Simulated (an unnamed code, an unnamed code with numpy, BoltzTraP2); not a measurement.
## Strain and the band edges of SiC (Moissanite 3C)

What does a small strain do to the gap and valleys of SiC (Moissanite 3C)?

Program: the unnamed code. Level of theory: DFT LDA, scalar-relativistic, plane waves, PAW. Results are calculated unless marked as measured.

**What experiment says.**

For SiC, cubic 3C zincblende (literature value), “Insight into the structural, elastic and electronic properties of a new orthorhombic 6O-SiC polytype” (2020, pmc:7200658) quotes earlier work: band gap (indirect gap) 2.4 eV [literature value; measurement temperature and method not stated].

Report form: the programs' logs are mostly left out.

### 1. Starting point

Symmetry: F-43m, No. 216, cubic system. The conventional cell has a = 4.358 Å, b = 4.358 Å, c = 4.358 Å, α = 90.00°, β = 90.00°, γ = 90.00°. Nearest to Si lie 4 C at 1.89 Å. C has 4 Si at 1.89 Å nearest. Farther neighbours are not listed.

### 2. Run at the given cell

The cell keeps its given size, so that the results do not carry the functional's error in volume. Symmetry or small forces leave the ions in place.

input.yaml

```yaml
crystal:
  lattice:
    - [0.0, 2.179, 2.179]
    - [2.179, 0.0, 2.179]
    - [2.179, 2.179, 0.0]
  atoms:
    - { symbol: Si, position: [0.0, 0.0, 0.0] }
    - { symbol: C, position: [0.75, 0.75, 0.75] }
kpoints:
  mp_grid: { grid: [10, 10, 10] }
hamiltonian:
  xc: lda
scf:
  occupations: { method: gaussian, width: 0.02 }
output:
  forces: true
  stress: true
  eigenvalues: true
  populations: true
```

Command:

```console
$ dft run input.yaml --threads 4 --pin off --max-ram 9216MiB --backend cpu --events-out ev --progress --plain --runs-dir out
```

It took 0.6 s on 4 threads of Arm Neoverse V1, shared host; peak memory 0.27 GiB.

This step gave:

| Quantity | Value |
| --- | --- |
| free energy | -852.1948 eV |
| pressure | -4.424 GPa |
| energy per atom | -426.0974 eV |
| volume per atom | 10.35 Å³ |
| VBM k | 0, 0, 0 |
| CBM k | 0, -0.5, -0.5 |
| gap on the ground-state mesh | 1.317 eV |
| direct gap on the ground-state mesh | 4.510 eV |

At this level the gap is 1.32 eV on the k-mesh of the self-consistent run, which can miss the band edges.

### 3. Curvature at the band edges

Central differences along 13 directions give the curvature at each extremum. Two step lengths are used, which the caption names.

input.yaml, the sections that differ from step 2:

```yaml
scf:
  occupations: { method: gaussian, width: 0.01 }
  n_extra_bands: 8
output:
  eigenvalues: true
  eigenstates:
    kpoints:
      - [0.0, -0.5, -0.5]
      - [0.0, -0.497225611, -0.497225611]
      - [0.002774389, -0.5, -0.497225611]
      - [0.002774389, -0.497225611, -0.5]
      - [0.001961789, -0.498038211, -0.496076421]
      - [-0.001961789, -0.498038211, -0.5]
      - [0.001961789, -0.496076421, -0.498038211]
      - [-0.001961789, -0.5, -0.498038211]
      [... 98 more points cut here ...]
checkpoint:
  read: start.run
  write: ck
  compress: false
  write_wavefunctions: false
  write_every: 100000
# crystal, kpoints, hamiltonian: as in step 2
```

It took 1.1 s on 4 threads; peak memory 0.26 GiB; 3.4 s of CPU time.

Numbers from this step:

- gap: 1.317 eV
- least direct gap at the extrema: 4.51 eV

Principal masses from central differences at 0.008 and 0.03 1/Å; none where several bands meet, where no mass tensor could be fitted or where the gap at the point is too small for a parabola. Band extrema:

```
      band  point  k1    k2    k3  valleys in the zone  degeneracy  E - E_VBM (eV)  direct gap there (eV)  m1 (m_e)  m2 (m_e)  m3 (m_e)  DOS mass of one valley (m_e)  conductivity mass (m_e)  non-parabolicity (1/eV)
conduction      X   0  -0.5  -0.5                    3           1           1.317                   4.51     0.223     0.223     0.658                          0.32                    0.286                        -
   valence      Γ   0     0     0                    1           3               0                  6.267         -         -         -                             -                        -                        -
```

The refined gap is 1.317 eV, within a few meV of the value on the ground-state mesh. The valence top is threefold here, which spin–orbit coupling would split.

### 4. Strained cell: uniform, +0.5 %

Uniform scaling of the cell gives the volume potentials and the stiffness against it.

The cell differs from the one that the last finished run ended in (a 3.082 → 3.097 Å, b 3.082 → 3.097 Å, c 3.082 → 3.097 Å).

input.yaml

```yaml
crystal:
  lattice:
    - [0.0, 2.189895, 2.189895]
    - [2.189895, 0.0, 2.189895]
    - [2.189895, 2.189895, 0.0]
  atoms:
    - { symbol: Si, position: [0.0, 0.0, 0.0] }
    - { symbol: C, position: [0.75, 0.75, 0.75] }
kpoints:
  mp_grid: { grid: [8, 8, 8] }
hamiltonian:
  xc: lda
scf:
  occupations: { method: gaussian, width: 0.01 }
  n_extra_bands: 8
output:
  forces: true
  stress: true
  eigenvalues: true
  eigenstates:
    kpoints: [[0.0, 0.5, 0.5], [0.5, 0.0, 0.5], [0.5, 0.5, 0.0], [0.0, 0.0, 0.0]]
  write_potential: true
  volumetric_format: npy
```

Elapsed: 0.52 s, on 4 threads; peak memory 0.26 GiB; 1.5 s of CPU time.

From the run's Fermi level; bands 1 to 4 are filled. Levels at the listed points:

```
 k1   k2   k3  band 2 (eV)  band 3 (eV)  band 4 (eV)  band 5 (eV)  band 6 (eV)  band 7 (eV)
  0  0.5  0.5       -8.435       -3.828       -3.828       0.6641        3.474        12.99
0.5    0  0.5       -8.435       -3.828       -3.828       0.6641        3.474        12.99
0.5  0.5    0       -8.435       -3.828       -3.828       0.6641        3.474        12.99
  0    0    0      -0.6641      -0.6641      -0.6641        5.427        6.433        6.433
```

The pressure is -7.50 GPa.

The run ends at a pressure of -7.50 GPa.

### 5. Strained cell: uniform, -0.5 %

The same strain reversed: the difference of the two runs gives the linear term.

The cell differs from the one that the last finished run ended in (a 3.097 → 3.066 Å, b 3.097 → 3.066 Å, c 3.097 → 3.066 Å).

input.yaml, as its differences from that of step 4:

```diff
@@ -2,5 +2,5 @@
   lattice:
-    - [0.0, 2.189895, 2.189895]
-    - [2.189895, 0.0, 2.189895]
-    - [2.189895, 2.189895, 0.0]
+    - [0.0, 2.168105, 2.168105]
+    - [2.168105, 0.0, 2.168105]
+    - [2.168105, 2.168105, 0.0]
   atoms:
```

The job ended after 0.51 s (4 threads; peak memory 0.26 GiB; 1.5 s of CPU time).

From the run's Fermi level; bands 1 to 4 are filled. Levels at the listed points:

```
 k1   k2   k3  band 2 (eV)  band 3 (eV)  band 4 (eV)  band 5 (eV)  band 6 (eV)  band 7 (eV)
  0  0.5  0.5       -8.518       -3.874       -3.874       0.6519        3.592        13.34
0.5    0  0.5       -8.518       -3.874       -3.874       0.6519        3.592        13.34
0.5  0.5    0       -8.518       -3.874       -3.874       0.6519        3.592        13.34
  0    0    0      -0.6519      -0.6519      -0.6519        5.792         6.65         6.65
```

The pressure is -1.13 GPa.

The run ends at a pressure of -1.13 GPa.

### 6. Strained cell: along z, +0.5 %

A stretch along z lowers the symmetry: it can split degenerate edges and shift valleys on the z axis against those on x and y.

The cell differs from the one that the last finished run ended in (a 3.066 → 3.089 Å, b 3.066 → 3.089 Å, c 3.066 → 3.082 Å).

input.yaml, as its differences from that of step 5:

```diff
@@ -2,5 +2,5 @@
   lattice:
-    - [0.0, 2.168105, 2.168105]
-    - [2.168105, 0.0, 2.168105]
-    - [2.168105, 2.168105, 0.0]
+    - [0.0, 2.179, 2.189895]
+    - [2.179, 0.0, 2.189895]
+    - [2.179, 2.179, 0.0]
   atoms:
```

It took 0.73 s on 4 threads; peak memory 0.28 GiB; 2.3 s of CPU time.

From the run's Fermi level; bands 1 to 4 are filled. Levels at the listed points:

```
 k1   k2   k3  band 2 (eV)  band 3 (eV)  band 4 (eV)  band 5 (eV)  band 6 (eV)  band 7 (eV)
  0  0.5  0.5        -8.44       -3.863       -3.855       0.6469        3.486        13.02
0.5    0  0.5        -8.44       -3.863       -3.855       0.6469        3.486        13.02
0.5  0.5    0       -8.502       -3.806       -3.806       0.6926        3.572        13.12
  0    0    0      -0.6809      -0.6469      -0.6469         5.55        6.502        6.502
```

The run ends at a pressure of -5.47 GPa.

### 7. Strained cell: along z, -0.5 %

The cell differs from the one that the last finished run ended in (a 3.089 → 3.074 Å, b 3.089 → 3.074 Å, γ 59.8 → 60.2°).

input.yaml, as its differences from that of step 6:

```diff
@@ -2,4 +2,4 @@
   lattice:
-    - [0.0, 2.179, 2.189895]
-    - [2.179, 0.0, 2.189895]
+    - [0.0, 2.179, 2.168105]
+    - [2.179, 0.0, 2.168105]
     - [2.179, 2.179, 0.0]
```

Wall time 0.72 s (4 threads); peak memory 0.27 GiB; 2.2 s of CPU time.

From the run's Fermi level; bands 1 to 4 are filled. Levels at the listed points:

```
 k1   k2   k3  band 2 (eV)  band 3 (eV)  band 4 (eV)  band 5 (eV)  band 6 (eV)  band 7 (eV)
  0  0.5  0.5       -8.507        -3.84       -3.832       0.6757        3.586        13.16
0.5    0  0.5       -8.507        -3.84       -3.832       0.6757        3.586        13.16
0.5  0.5    0       -8.444       -3.891       -3.891       0.6295        3.498        13.21
  0    0    0      -0.6632      -0.6632      -0.6295        5.673        6.572        6.585
```

The run ends at a pressure of -3.35 GPa.

### 8. Strained cell: shear along [111], +0.5 %

A shear along [111] gives the trigonal potential and C44. The ions follow it, since the sublattices can shift against each other.

The cell differs from the one that the last finished run ended in (a 3.074 → 3.097 Å, b 3.074 → 3.097 Å, c 3.082 → 3.097 Å, α 59.9 → 59.3°, β 59.9 → 59.3°, γ 60.2 → 59.3°).

input.yaml, the sections that differ from step 7:

```yaml
crystal:
  lattice:
    - [0.02179, 2.189895, 2.189895]
    - [2.189895, 0.02179, 2.189895]
    - [2.189895, 2.189895, 0.02179]
  atoms:
    - { symbol: Si, position: [0.0, 0.0, 0.0] }
    - { symbol: C, position: [0.75, 0.75, 0.75] }
relax:
  adjacent_minimum: "off"
  f_tol: 0.002
  max_steps: 30
# kpoints, hamiltonian, scf, output: as in step 7
```

Elapsed: 2.1 s, on 4 threads; peak memory 0.29 GiB; 7.2 s of CPU time.

From the run's Fermi level; bands 1 to 4 are filled. Levels at the listed points:

```
 k1   k2   k3  band 2 (eV)  band 3 (eV)  band 4 (eV)  band 5 (eV)  band 6 (eV)  band 7 (eV)
  0  0.5  0.5       -8.497       -3.958       -3.785       0.6312        3.518        13.11
0.5    0  0.5       -8.497       -3.958       -3.785       0.6312        3.518        13.11
0.5  0.5    0       -8.497       -3.958       -3.785       0.6312        3.518        13.11
  0    0    0       -0.775      -0.6312      -0.6312        5.497        6.401        6.627
```

The relaxation ends 0.2 meV an atom lower, with a largest force component of 5.1e-4 eV/Å.

### 9. Strained cell: shear along [111], -0.5 %

The opposite sign, so that central differences cancel the even orders.

The cell differs from the one that the last finished run ended in (a 3.097 → 3.066 Å, b 3.097 → 3.066 Å, c 3.097 → 3.066 Å, α 59.3 → 60.7°, β 59.3 → 60.7°, γ 59.3 → 60.7°).

input.yaml, as its differences from that of step 8:

```diff
@@ -2,5 +2,5 @@
   lattice:
-    - [0.02179, 2.189895, 2.189895]
-    - [2.189895, 0.02179, 2.189895]
-    - [2.189895, 2.189895, 0.02179]
+    - [-0.02179, 2.168105, 2.168105]
+    - [2.168105, -0.02179, 2.168105]
+    - [2.168105, 2.168105, -0.02179]
   atoms:
```

Wall time 2.1 s (4 threads); peak memory 0.29 GiB.

From the run's Fermi level; bands 1 to 4 are filled. Levels at the listed points:

```
 k1   k2   k3  band 2 (eV)  band 3 (eV)  band 4 (eV)  band 5 (eV)  band 6 (eV)  band 7 (eV)
  0  0.5  0.5        -8.52       -3.983       -3.805       0.6082        3.496        13.07
0.5    0  0.5        -8.52       -3.983       -3.805       0.6082        3.496        13.07
0.5  0.5    0        -8.52       -3.983       -3.805       0.6082        3.496        13.07
  0    0    0      -0.7488      -0.7488      -0.6081        5.504        6.392        6.392
```

The relaxation ends 0.3 meV an atom lower, with a largest force component of 6.1e-4 eV/Å.

### 10. Deformation potentials

Levels of different cells share no zero. Differences between bands need none; single edges are taken against the potential at the nuclei.

This step: DFT LDA, scalar-relativistic, plane waves, PAW (unnamed code with numpy post-processing).

Numbers from this step:

| Quantity | Value |
| --- | --- |
| bulk modulus | 212.3 GPa |
| conduction volume potential | 4.323 eV, from the electrostatic potential at the nuclei |
| valence volume potential | 3.508 eV, from the electrostatic potential at the nuclei |
| C11 | 385.5 GPa |
| C12 | 125.6 GPa |
| C44 | 243.6 GPa |
| shear deformation potential b | -2.257 eV (Bir-Pikus, valence band at Γ) |
| shear deformation potential d | -5.476 eV (Bir-Pikus, valence band at Γ) |
| Ξu of the X valleys | 9.192 eV, Herring-Vogt Xi_u of that conduction valley |
| effective acoustic potentials | 7.3, 7.78 eV, electrons and holes, as the scattering model takes them: the volume part, with a shear part where a uniaxial potential or b and d were obtained; below cubic symmetry the r.m.s. over the strain directions that were run, each counted once |
| volume deformation potential of the gap | 0.815 eV, dE_gap/dlnV |
| pressure coefficient of the gap | -3.8 meV/GPa |

Central differences at +-0.005; hydro per unit volume strain; trig: xy = yz = xz; mean over a degenerate set; potential at the nuclei: smooth potential under a Gaussian of 0.2 Å, mean over atoms; neither reference gives absolute potentials. Deformation, by row:

```
strain        band  point  kx (Å⁻¹)  ky (Å⁻¹)  kz (Å⁻¹)  dE/d(strain), from the electrostatic potential at the nuclei (eV)  the same from the deepest semicore band (eV)  lowest branch less the mean (eV)  highest branch less the mean (eV)
 hydro  conduction      X    -1.442         0         0                                                              4.323                                             -                                 -                                  -
 hydro     valence      Γ         0         0         0                                                              3.508                                             -                                 0                                  0
    zz  conduction      X    -1.442         0         0                                                              1.261                                             -                                 -                                  -
    zz  conduction      X         0         0    -1.442                                                              10.45                                             -                                 -                                  -
    zz     valence      Γ         0         0         0                                                              3.512                                             -                            -4.513                              2.257
  trig  conduction      X    -1.442         0         0                                                              0.024                                             -                                 -                                  -
  trig     valence      Γ         0         0         0                                                              0.002                                             -                            -18.97                              9.484
```

One per cent more volume, by uniform scaling, moves the gap of 1.32 eV by +8 meV.

### 11. Outcome

- bulk modulus: 212.3 GPa
- conduction volume potential: 4.323 eV, from the electrostatic potential at the nuclei
- valence volume potential: 3.508 eV, from the electrostatic potential at the nuclei
- C11: 385.5 GPa
- C12: 125.6 GPa
- C44: 243.6 GPa
- shear deformation potential b: -2.257 eV (Bir-Pikus, valence band at Γ)
- shear deformation potential d: -5.476 eV (Bir-Pikus, valence band at Γ)
- Ξu of the X valleys: 9.192 eV, Herring-Vogt Xi_u of that conduction valley
- effective acoustic potentials: 7.3, 7.78 eV, electrons and holes, as the scattering model takes them: the volume part, with a shear part where a uniaxial potential or b and d were obtained; below cubic symmetry the r.m.s. over the strain directions that were run, each counted once
- volume deformation potential of the gap: 0.815 eV, dE_gap/dlnV
- pressure coefficient of the gap: -3.8 meV/GPa

**Reading.** The gap changes by 0.81 eV per unit of uniform volume strain, and by -4 meV per GPa of hydrostatic pressure. Uniform shrinking of the cell narrows the gap. A stretch along a cube axis splits the equivalent conduction valleys, which repopulates them and changes the conductivity mass. Differences between bands need no reference. Shifts of a single edge depend on the reference, and the one used here is not absolute. The cell is held at the given size, where this functional leaves a pressure of -4.4 GPa; gaps, masses and elastic constants belong to that cell. Without spin–orbit coupling the valence top is threefold; the coupling would split off one band and change the heavy-hole masses.

Calculation against experiment:

| quantity | measured | LDA |
| --- | --- | --- |
| band gap (least gap) (eV) | 2.4 | 1.32 (-1.08 eV) |

Measured values from pmc:7200658 (2020).

Verdict: The band gap is off by -1.08 eV: a clear miss. Local and semilocal functionals usually give gaps below the measured ones. Zero-point and thermal motion shift the measured gap. No cell relaxation is part of this session.

[Launcher and loader lines and one remark on files are left out of these logs.]

[Logs are printed without paths, hosts, clocks, repeated set-up lines and the standing remarks that a program may print on its own settings, such as how far it seeks lower states.]

[Hosts, paths, dates, database ids (printed as entryN), source tags and the programs' standing remarks are cut or masked in the printed files.]
